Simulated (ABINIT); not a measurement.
Two runs on Diamond (Fd-3m, 2 atoms a cell).

```xyz
2
Lattice="0.0000 1.7834 1.7834 1.7834 0.0000 1.7834 1.7834 1.7834 0.0000" Properties=species:S:1:pos:R:3 pbc="T T T"
C     0.0000    0.0000    0.0000
C     0.8917    0.8917    0.8917
```

The cell and positions come from the Crystallography Open Database and are kept as given unless a step says otherwise.

The first (ABINIT, G0W0 on PBE, norm-conserving files, 8×8×8 mesh, 39 bands, screening to 149.7 eV, Godby-Needs plasmon pole) moved the gap on the mesh from 4.19 eV to 5.41 eV.

Question: What gap does the second give (ABINIT, G0W0 on PBE, norm-conserving files, 8×8×8 mesh, 61 bands, screening to 203.5 eV, Godby-Needs plasmon pole)?

5.43 eV, that is +0.02 eV from the first. More bands and a higher cutoff deepen the correlation part, unequally for the two edges.

Wall times in the study that this comes from, which may hold more runs than are used here (ABINIT, PBE, C, 2 atoms, cutoff 37 Ha), all on 4 MPI ranks of Arm Neoverse V1, shared host:

| run | k-mesh | bands | screening cutoff | frequencies | wall time |
| --- | --- | --- | --- | --- | --- |
| SCF | 10×10×10 | – | – | – | 3.9 s |
| states at fixed density | 8×8×8 | 299 | – | – | 8.6 s |
| screening | 8×8×8 | 39 | 5.5 Ha | plasmon pole | 22 s |
| G0W0 self-energy | 8×8×8 | 39 | 5.5 Ha | plasmon pole | 4.7 s |
| screening | 8×8×8 | 61 | 7.5 Ha | plasmon pole | 36 s |
| G0W0 self-energy | 8×8×8 | 61 | 7.5 Ha | plasmon pole | 6.7 s |

Each time is that of one step. Some steps read the files of earlier runs, which need not all be listed here.

[Paths, hosts, dates, memory and timing lines, banners, echoed tables and standing remarks are left out of the program output.]

[Logs are printed without paths, hosts, clocks, repeated set-up lines and the standing remarks that a program may print on its own settings, such as how far it seeks lower states.]

[Runs of the session that timed out or met a known fault of the program may be left out.]

[Hosts, paths, dates, database ids (printed as entryN), source tags and the programs' standing remarks are cut or masked in the printed files.]

[G0W0 gaps are taken among the corrected bands and points alone; a level outside them can change the order at an edge.]

[Where the unnamed code stands beside ABINIT at settings called matched, ABINIT's density can come from a denser mesh and the files from another edition; pairs whose starting gaps differed by over 0.03 eV were left out, so agreement reads better than it is.]
